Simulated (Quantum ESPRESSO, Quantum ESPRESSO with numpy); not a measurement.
# What limits the mobility in CdTe, part 2 of 2

Wanted: Fröhlich constants, polaron energies and a first estimate of mobilities in CdTe.

Quantum ESPRESSO 7.5; DFT LDA, scalar-relativistic, plane waves, GBRV ultrasoft pseudopotentials.

So far, mean eps_0 (ions relaxed, fixed cell): step 6 (modes, infrared intensities and the static constant) 14.5.

The database entry behind the starting cell differs from later determinations by our own check (an axis about 1.1 % short against later determinations), so it need not match the best structure at ambient conditions.

### 8. Polaron and mobility models

The masses and dielectric data now enter closed formulas: Feynman's polaron for polar coupling, and, with the potentials and the stiffness, relaxation times for acoustic, polar and impurity scattering.

This step: DFT LDA, scalar-relativistic, plane waves, GBRV ultrasoft pseudopotentials (Quantum ESPRESSO with numpy post-processing).

This step gave:

```yaml
electron_hydrogenic_level: 3.19 meV, effective-mass donor or acceptor, conductivity mass and static constant
electron_bohr_radius: 156 Å
hole_hydrogenic_level: 33.8 meV, effective-mass donor or acceptor, conductivity mass and static constant
hole_bohr_radius: 14.7 Å
froehlich_estimate_of_the_gap_shift: -8.8 meV, zero-point, weak-coupling estimate
wannier_exciton_binding: 4.39, 2.91 meV, with eps_inf and with eps_static
```

Parabolic valleys; elastic rates added, polar scattering with in-scattering (Rode's ladder). Electrons at 300 K, model:

```
n = N_ionised (cm^-3)  mobility (cm²/Vs)  |S| (uV/K)  conductivity (S/cm)  power factor (uW/cm K²)
              1.00e15               8980         703                 1.44                    0.712
              1.00e16               8370         513                 13.4                     3.53
              1.00e17               6950         334                  111                     12.4
              1.00e18               5670         162                  909                       24
              1.00e19               5040          48                 8070                     18.3
              1.00e20               4350          11                69600                      8.5
```

Parabolic valleys; elastic rates added, polar scattering with in-scattering (Rode's ladder). Holes at 300 K, model:

```
n = N_ionised (cm^-3)  mobility (cm²/Vs)  |S| (uV/K)  conductivity (S/cm)  power factor (uW/cm K²)
              1.00e15                151        1119               0.0242                   0.0303
              1.00e16                150         921                 0.24                    0.204
              1.00e17                143         728                 2.29                     1.21
              1.00e18                122         544                 19.6                     5.79
              1.00e19               93.8         359                  150                     19.4
              1.00e20               75.6         169                 1210                     34.6
```

Isotropic Froehlich model, one effective LO mode; binding, v, w, mass and radius near 0 K, while the mobility takes v and w at 300 K. Polarons, by row:

```
 carrier  Froehlich alpha  alpha hw (meV)  Feynman binding energy (meV)     v     w  model mass v²/w² (band masses)  radius (Å)  Hellwarth mobility at 300 K (cm²/Vs)
electron            0.089            1.86                          1.87  2.96  2.94                            1.01         525                                  8780
    hole            0.331            6.93                          6.99  2.98   2.9                            1.05        72.8                                   214
```

300 K, model. Table of mobility by carriers; values in cm²/Vs:

```
carriers (cm^-3)  electron, mobility  hole, mobility
          1.0e15                8980             151
          1.0e16                8370             150
          1.0e17                6950             143
          1.0e18                5670             122
          1.0e19                5040            93.8
          1.0e20                4350            75.6
```

Models at n = N_ionised = 1e16 cm^-3; no intervalley or optical deformation scattering. The electron mobility by temperature; values in cm²/Vs:

```
temperature (K)  Hellwarth polaron  acoustic  polar optical  impurity  total
            100              31500     1.5e6          61000     87700  23200
            150              17100     8.1e5          23500     1.3e5  15000
            200              12400     5.3e5          14700     1.8e5  11400
            300               8780     2.9e5           9480     2.8e5   8370
            400               7170     1.9e5           7650     3.9e5   6960
            500               6220     1.3e5           6670     5.1e5   6100
            700               5100     81100           5560     7.7e5   5010
```

Models at n = N_ionised = 1e16 cm^-3; no intervalley or optical deformation scattering. Table of hole mobility by temperature; values in cm²/Vs:

```
temperature (K)  Hellwarth polaron  acoustic  polar optical  impurity  total
            100                759      2350           1620     17400    763
            150                412      1280            606     28300    376
            200                301       832            375     40300    246
            300                214       453            240     66900    150
            400                175       294            193     96400    110
            500                153       211            169     1.3e5   86.7
            700                126       127            141     2.0e5   60.8
```

Formulas: α = (e²/4πε₀ħ)(1/ε∞ − 1/ε₀)√(m/2ħω) with the density-of-states mass of one valley; Feynman's variational v and w at temperature (Ōsaka), with Hellwarth's mobility on the conductivity mass; acoustic rate ∝ D² kT g(E)/C; Brooks–Herring impurities; elastic rates added at each energy, and the polar term solved with its in-scattering on Rode's ladder of energies E ± ħω; hydrogenic level 13.6 eV · m/ε₀² on the conductivity mass. The relaxation-time rows were computed again from the same inputs, since a first pass had left out the in-scattering and read low.

The models took:

| Quantity | Value |
| --- | --- |
| masses from | DFT LDA, scalar-relativistic, plane waves, GBRV ultrasoft pseudopotentials  |
| coupling from | DFT LDA, scalar-relativistic, plane waves, GBRV ultrasoft pseudopotentials  |
| ε∞ | 11.80  |
| ε static | 14.49  |
| LO energy | 20.92 meV, effective (Hellwarth-Biaggio B) |
| longitudinal modulus | 70.1 GPa |
| potential reference | electrostatic potential at the nuclei  |
| electron DOS mass | 0.0492 m_e, one valley and band |
| electron conductivity mass | 0.0492 m_e |
| electron valleys or bands | 1  |
| electron deformation potential | 5.25 eV (0.5 at least) |
| hole DOS mass | 0.683 m_e, one valley and band |
| hole conductivity mass | 0.523 m_e |
| hole valleys or bands | 3  |
| hole deformation potential | 5.66 eV (0.5 at least) |

### 9. Outcome

| Property | Result |
| --- | --- |
| electron polaron | α = 0.089, binding 1.87 meV, Hellwarth mobility (polar modes) 8780 cm²/Vs at 300 K |
| hole polaron | α = 0.331, binding 6.99 meV, Hellwarth mobility (polar modes) 214 cm²/Vs at 300 K |
| electron mobility, model, 300 K, 1e17 cm⁻³ | 6950 cm²/Vs |
| hole mobility, model, 300 K, 1e17 cm⁻³ | 143 cm²/Vs |
| electron hydrogenic level | 3.19 meV, effective-mass donor or acceptor, conductivity mass and static constant |
| electron bohr radius | 156 Å |
| hole hydrogenic level | 33.8 meV, effective-mass donor or acceptor, conductivity mass and static constant |
| hole bohr radius | 14.7 Å |
| Fröhlich estimate of the gap shift | -8.8 meV, zero-point, weak-coupling estimate |
| Wannier exciton binding | 4.39, 2.91 meV, with eps_inf and with eps_static |

In words: The relaxation-time mobilities include in-scattering, computed again from the inputs after a first pass without it. Both carriers couple weakly to the polar modes (α under 1), and a band picture holds. The continuum model cannot tell whether a carrier traps itself on a few atoms, as holes do in many halides and oxides. Two models stand side by side: the polaron model dresses the carrier and counts polar modes alone, while the relaxation-time model keeps the bare mass and adds acoustic and impurity scattering, so their mobilities need not agree. Hellwarth's formula also reads low where kT is well under the phonon energy, by about 3kT/2ħω. For electrons at 300 K and 1e16 cm⁻³ the polar optical scattering limits the model's mobility. For holes at 300 K and 1e16 cm⁻³ the polar optical scattering limits the model's mobility. These are closed-form models on parabolic, isotropic bands, good for trends. They leave out intervalley, optical deformation and piezoelectric scattering, so where polar coupling is weak the mobilities can be several times too high, for holes up to ten times. Semilocal functionals usually give gaps that are too small, and light masses that are too light along with them. Spin–orbit coupling is left out, which can shift and split bands of the heavier elements.

Wall times in the study that this comes from, which may hold more runs than are used here (LDA, CdTe, 2 atoms, cutoff 40 Ry), on shared hosts:

| program | run | k-mesh | hardware | runs | wall time |
| --- | --- | --- | --- | --- | --- |
| Quantum ESPRESSO's pw.x | SCF | 8×8×8 | 4 MPI ranks of Arm Neoverse V2 | 1 | 6 s |
| Quantum ESPRESSO's pw.x | bands at fixed density | – | 4 MPI ranks of Arm Neoverse V2 | 1 | 15 s |
| Quantum ESPRESSO's ph.x | phonons by linear response | 8×8×8 | 4 MPI ranks of Arm Neoverse V2 | 1 | 80 s |
| Quantum ESPRESSO's dynmat.x | zone-centre modes, IR and Raman | 8×8×8 | 1 thread of Arm Neoverse V2 | 2 | 0.47 s each |

Each time is that of one step. Some steps read the files of earlier runs, which need not all be listed here.

[Launcher and loader lines and one remark on files are left out of these logs.]

[Logs are printed without paths, hosts, clocks, repeated set-up lines and the standing remarks that a program may print on its own settings, such as how far it seeks lower states.]

[Hosts, paths, dates, database ids (printed as entryN), source tags and the programs' standing remarks are cut or masked in the printed files.]
